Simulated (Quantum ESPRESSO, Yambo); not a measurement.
# Quasiparticle gap of SrHfN2 (R-3m) in Yambo, part 2 of 3

Aim: the G0W0 gap of SrHfN2 (R-3m) on LDA, step by step.

Quantum ESPRESSO 7.5 and Yambo 5.3.0; LDA and many-body steps on it, plane waves. Known limits of the many-body steps: not at the basis limit; no spin-orbit coupling.

So far. Step 2 (Ground state): The gap is indirect, with the least direct gap 0.57 eV higher. Step 3 (Bands along the symmetry lines): The gap is 0.237 eV, as in the run before at this level.

### 4. Empty states on the mesh, 4×4×4 mesh, 76 bands

Level of this step: DFT, LDA, plane waves, norm-conserving pseudopotentials (Quantum ESPRESSO).

The sums over transitions need many empty states on a uniform mesh; this step solves for them.

pw.in

```
&control
  calculation = 'nscf'
  prefix = 'x'
  outdir = 'o'
  pseudo_dir = 'pseudo'
/
&system
  ibrav = 0
  nat = 4
  ntyp = 3
  ecutwfc = 72.0
  nbnd = 76
  force_symmorphic = .true.
/
&electrons
  conv_thr = 1e-9
  electron_maxstep = 80
  diago_full_acc = .true.
  diago_thr_init = 5e-6
/
ATOMIC_SPECIES
  Sr 87.62 Sr.upf
  Hf 178.49 Hf.upf
  N 14.007 N.upf
CELL_PARAMETERS angstrom
  1.6783631056 0.9690033908 5.9220280018
  -1.6783631056 0.9690033908 5.9220280018
  -0.0000000000 -1.9380067816 5.9220280018
ATOMIC_POSITIONS crystal
  Sr 0.0000000000 0.0000000000 0.0000000000
  Hf 0.5000000000 0.5000000000 0.5000000000
  N 0.2326320000 0.2326320000 0.2326320000
  N 0.7673680000 0.7673680000 0.7673680000
K_POINTS automatic
  4 4 4 0 0 0
```

On the command line:

```bash
$ OMP_NUM_THREADS=1 mpirun -n 4 pw.x -nk 4 -in pw.in > pw.out
```

The log of the run:

```text
[banner, memory and clock lines left out]
Program PWSCF v.7.5 starts

     Atomic positions and unit cell read from directory:
     o/x.save/

     Message from routine setup:
     using ibrav=0 with symmetry is DISCOURAGED, use correct ibrav instead

     G-vector sticks info

     bravais-lattice index     =            0
     lattice parameter (alat)  =      11.7750  a.u.
     unit-cell volume          =     389.9685 (a.u.)^3
     number of atoms/cell      =            4
     number of atomic types    =            3
     number of electrons       =        32.00
     number of Kohn-Sham states=           76
     kinetic-energy cutoff     =      72.0000  Ry
     charge density cutoff     =     288.0000  Ry
     Exchange-correlation= SLA  PW   NOGX NOGC
                           (   1   4   0   0   0   0   0)

     celldm(1)=  11.775024  celldm(2)=   0.000000  celldm(3)=   0.000000
     celldm(4)=   0.000000  celldm(5)=   0.000000  celldm(6)=   0.000000

     crystal axes: (cart. coord. in units of alat)
               a(1) = (   0.269354   0.155511   0.950402 )
               a(2) = (  -0.269354   0.155511   0.950402 )
               a(3) = (  -0.000000  -0.311023   0.950402 )

     reciprocal axes: (cart. coord. in units 2 pi/alat)
               b(1) = (  1.856295  1.071732  0.350729 )
               b(2) = ( -1.856295  1.071732  0.350729 )
               b(3) = (  0.000000 -2.143465  0.350729 )
     Pseudo is Norm-conserving + core correction, Zval = 10.0
     Generated using ONCVPSP code by D. R. Hamann
     Using radial grid of 1812 points,  6 beta functions with:
     Pseudo is Norm-conserving + core correction, Zval = 12.0
     Generated using ONCVPSP code by D. R. Hamann
     Using radial grid of 1618 points,  8 beta functions with:
     Pseudo is Norm-conserving + core correction, Zval =  5.0
     Generated using ONCVPSP code by D. R. Hamann
     Using radial grid of 1058 points,  4 beta functions with:
     Sr               10.00    87.62000     Sr( 1.00)
     Hf               12.00   178.49000     Hf( 1.00)
     N                 5.00    14.00700     N ( 1.00)

     12 Sym. Ops., with inversion, found

   Cartesian axes

     site n.     atom                  positions (alat units)
         1        Sr     tau(   1) = (   0.0000000   0.0000000   0.0000000  )
         2        Hf     tau(   2) = (   0.0000000   0.0000000   1.4256036  )
         3        N      tau(   3) = (   0.0000000   0.0000000   0.6632820  )
         4        N      tau(   4) = (  -0.0000000   0.0000000   2.1879252  )

     number of k points=    13
                       cart. coord. in units 2pi/alat
        k(    1) = (   0.0000000   0.0000000   0.0000000), wk =   0.0312500
        k(    2) = (   0.0000000  -0.5358662   0.0876822), wk =   0.1875000
        k(    3) = (   0.0000000   1.0717324  -0.1753643), wk =   0.0937500
[...]
k(   12) = (   1.3922213   0.2679331  -0.1753643), wk =   0.1875000
        k(   13) = (   0.0000000   0.0000000  -0.5260929), wk =   0.0312500

     Dense  grid:    32149 G-vectors     FFT dimensions: (  64,  64,  64)

     The potential is recalculated from file :
     o/x.save/charge-density

     Starting wfcs are   23 randomized atomic wfcs +   53 random wfcs

     Band Structure Calculation

     End of band structure calculation

          k = 0.0000 0.0000 0.0000 (  4009 PWs)   bands (ev):

   -49.1874 -21.8015 -17.9610 -17.6403 -17.6403  -4.3208  -3.3016  -3.3016
    -1.6069   1.0118   7.4724   9.0790   9.0790  11.7729  11.9734  11.9734
    14.2427  14.9329  14.9329  15.4905  17.3373  17.3373  18.2607  18.9043
[...]
59.8060  60.6002  60.9127  60.9127

          k = 0.0000-0.5359 0.0877 (  4035 PWs)   bands (ev):

[...]
59.2764  60.2418  60.2680  60.7099

          k = 0.0000 1.0717-0.1754 (  4010 PWs)   bands (ev):

[...]
47.5977  47.8278  49.7849  50.3368  50.5032  51.1979  51.7925  52.8280
    53.6003  54.3456  54.5993  55.4069  56.0019  56.1454  57.5752  58.0469
    58.2742  58.6982  59.6569  60.7798

          k =-0.4641-0.2679 0.1754 (  4034 PWs)   bands (ev):

     [... further k-points ...]

     highest occupied, lowest unoccupied level (ev):    11.9734   12.2101

     XML data file, pseudopotentials, collected wavefunctions
```

The job ended after 13 s (4 MPI ranks of Arm Neoverse V2, shared host; peak memory 0.35 GiB; 52 s of CPU time).

This step gave:

```
gap                                                           : 0.2367 eV
k of the valence top                                          : 0, 0, 0
k of the conduction bottom                                    : 0, -0.5, -0.5
least direct gap                                              : 0.8033 eV
k points computed                                             : 13
lowest point of the top converged band, above the valence top : 47.76 eV
```

On this mesh the gap is 0.237 eV.

### 5. Conversion and set-up

This step: Yambo 5.3.0; conversion and set-up on LDA, plane waves, norm-conserving pseudopotentials.

The states are converted to the many-body program's format and the q mesh is built.

On the command line:

```bash
$ (cd o/x.save; p2y > p2y.log; mv SAVE ../..); yambo > setup.log
```

The log of the run:

```text
 Yambo, version 5.3.0

 [02] CORE Variables Setup
 =========================

  [02.01] Unit cells
  ==================

  Cell kind             :  Unknown
  Atoms in the cell     :  Sr  Hf  N
  number of Sr atoms    :  1
  number of Hf atoms    :  1
  number of N  atoms    :  2

  List of atomic masses
  Mass of Sr    :  87.62000
  Mass of Hf    :  178.4900
  Mass of N     :  14.00700

  List of atomic coordinates    : [cc]
  Sr1       :  0.000000  0.000000  0.000000  order 1
  Hf1       :   0.00000   0.00000  16.78652  order 2
  N1       :  0.37662E-16  0.58528E-16   7.8102      order 3
  N2       : -0.25012E-16  0.64996E-16   25.763      order 4

  Alat factors          :  11.19101  11.19101  11.19101 [a.u.]
  Direct lattice volume :  389.9685 [a.u.]
  Direct lattice vectors:  A[ 1 ]  A[ 2 ]  A[ 3 ]
   A[ 1 ]:  0.283410  0.163627  1.000000  [iru]
    3.17165   1.83115  11.19101  [cc]
   A[ 2 ]: -0.283410  0.163627  1.000000  [iru]
   -3.17165   1.83115  11.19101  [cc]
   A[ 3 ]: -0.000000 -0.327254  1.000000  [iru]
   -0.00000  -3.66230  11.19101  [cc]

  Recip. lattice volume :  0.636078 [a.u.]
  Recip. lattice vectors:  B[ 1 ]  B[ 2 ]  B[ 3 ]
   B[ 1 ]:  1.764227  1.018577  0.333333  [iku]
   0.990524  0.571879  0.187150  [cc]
   B[ 2 ]: -1.764227  1.018577  0.333333  [iku]
  -0.990524  0.571879  0.187150  [cc]
   B[ 3 ]: -0.35283E-16  -2.0372      0.33333      [iku]
  -0.19810E-16  -1.1438      0.18715      [cc]

  [02.02] Symmetries
  ==================

  Inversion symmetry    : yes
  Spatial inversion     : yes
  Inversion index       :   7
  K-space Time-reversal : no
  Magnetic symmetries   : no
  Group table correct   : yes
  Symmetries units      :  [cc]

   [S  1]:   1.0000     -0.58540E-19 -0.69177E-16  0.16470E-16   1.0000      0.11172E-15 -0.23956E-17  0.21262E-16   1.0000
   [S  2]:   1.0000      0.58540E-19  0.69177E-16  0.16470E-16  -1.0000     -0.11172E-15 -0.23956E-17 -0.21262E-16  -1.0000
   [S  3]: -0.50000      0.86603     -0.69177E-16 -0.86603     -0.50000      0.11172E-15 -0.53647E-16 -0.74647E-16   1.0000
[...]
[S 11]:  0.50000      0.86603     -0.69177E-16  0.86603     -0.50000      0.11172E-15  0.53647E-16 -0.74647E-16   1.0000
   [S 12]:  0.50000     -0.86603     -0.69177E-16 -0.86603     -0.50000      0.11172E-15 -0.53647E-16 -0.65812E-16   1.0000

  [02.03] Reciprocal space
  ========================

  nG shells         :  2414
  nG charge         :   32149
  nG WFs            :   5370
  nC WFs            :   4056
  G-vecs. in first 80 shells:  [ Number ]
     1    3    5   11   17   23   29   31   37
    43   49   61   67   69   81   87   93   99
   105  111  123  129  135  141  143  149  155
[...]
603   609   611   623   635   641   647   659
  ...
  Shell energy in first 80 shells:  [ mHa ]
[...]
K [ 9]         [rlu]:  0.250000  0.250000 -0.500000
[...]
K [10]         [rlu]:  0.250000  0.250000 -0.250000
[...]
K [11]         [rlu]:  0.250000 -0.500000 -0.500000
[...]
K [12]         [rlu]:  0.250000 -0.500000 -0.250000
         WF components:   4016
  K [13]         [rlu]: -0.500000 -0.500000 -0.500000
         WF components:   4038

  [02.05] Energies & Occupations
  ==============================

  [X] === General ===
  [X] Electronic Temperature                        :  0.000000  0.000000 [eV K]
  [X] Bosonic    Temperature                        :  0.000000  0.000000 [eV K]
  [X] Finite Temperature mode                       : no
  [X] El. density                                   :  0.55375E+24 [cm-3]
  [X] Fermi Level                                   :  11.97338 [eV]

  [X] === Gaps and Widths ===
  [X] Conduction Band Min                           :  0.236695 [eV]
  [X] Valence Band Max                              :  0.000000 [eV]
  [X] Filled Bands                                  :  16
  [X] Empty Bands                                   :   17   76
  [X] Direct Gap                                    :  0.803255 [eV]
  [X] Direct Gap localized at k                     :   7
  [X] Indirect Gap                                  :  0.236695 [eV]
  [X] Indirect Gap between kpts                     :   1   7
  [X] Last valence band width                       :  1.289801 [eV]
  [X] 1st conduction band width                     :  3.029128 [eV]

  E @ K [ 1]:  [eV]
  -61.16082 -33.77490 -29.93436 -29.61365 -29.61365 -16.29416 -15.27495 -15.27495
[...]
occ @ K [ 1]
[...]
E @ K [ 2]:  [eV]
[...]
occ @ K [ 2]
[...]
E @ K [ 3]:  [eV]
[...]
occ @ K [ 3]
[...]
E @ K [ 8]:  [eV]
[...]
occ @ K [ 8]
[...]
E @ K [ 9]:  [eV]
[...]
occ @ K [ 9]
[...]
E @ K [10]:  [eV]
[...]
occ @ K [10]
[...]
E @ K [11]:  [eV]
[...]
occ @ K [11]
[...]
E @ K [12]:  [eV]
[...]
occ @ K [12]
[...]
E @ K [13]:  [eV]
[...]
occ @ K [13]
[...]
0.000000  0.000000  0.000000  0.000000  0.000000  0.000000  0.000000  0.000000
   0.000000  0.000000  0.000000  0.000000  0.000000  0.000000  0.000000  0.000000

 [03] Transferred momenta grid and indexing
 ==========================================

 IBZ Q-points                                      :  13
 BZ  Q-points                                      :   64

 K/Q-points units:
 rlu = crystal or reduced units; cc = cartesian coordinates; iku = interal k-units

 Q [ 1]         [rlu]:  0.000000  0.000000  0.000000
 Q [ 2]         [rlu]: -0.83244E-16 -0.69366E-16  0.25000
 Q [ 3]         [rlu]:  0.19121E-15  0.16345E-15 -0.50000
[...]
Q [ 8]         [rlu]:  0.250000  0.250000  0.250000
 Q [ 9]         [rlu]:  0.250000  0.250000  0.500000
 Q [10]         [rlu]:  0.250000  0.250000 -0.250000
 Q [11]         [rlu]:  0.250000  0.500000  0.500000
 Q [12]         [rlu]:  0.250000  0.500000  0.750000
 Q [13]         [rlu]: -0.500000 -0.500000 -0.500000

  [03.01] X indexes
  =================

   [03.01.01] Sigma indexes
   ========================

 [06] Game Over & Game summary
```

[end of part 2 of 3]

[Paths, hosts, dates, memory and timing lines, banners, echoed tables and standing remarks are left out of the program output.]

[Logs are printed without paths, hosts, clocks, repeated set-up lines and the standing remarks that a program may print on its own settings, such as how far it seeks lower states.]

[Runs of the session that timed out or met a known fault of the program may be left out.]

[Hosts, paths, dates, database ids (printed as entryN), source tags and the programs' standing remarks are cut or masked in the printed files.]
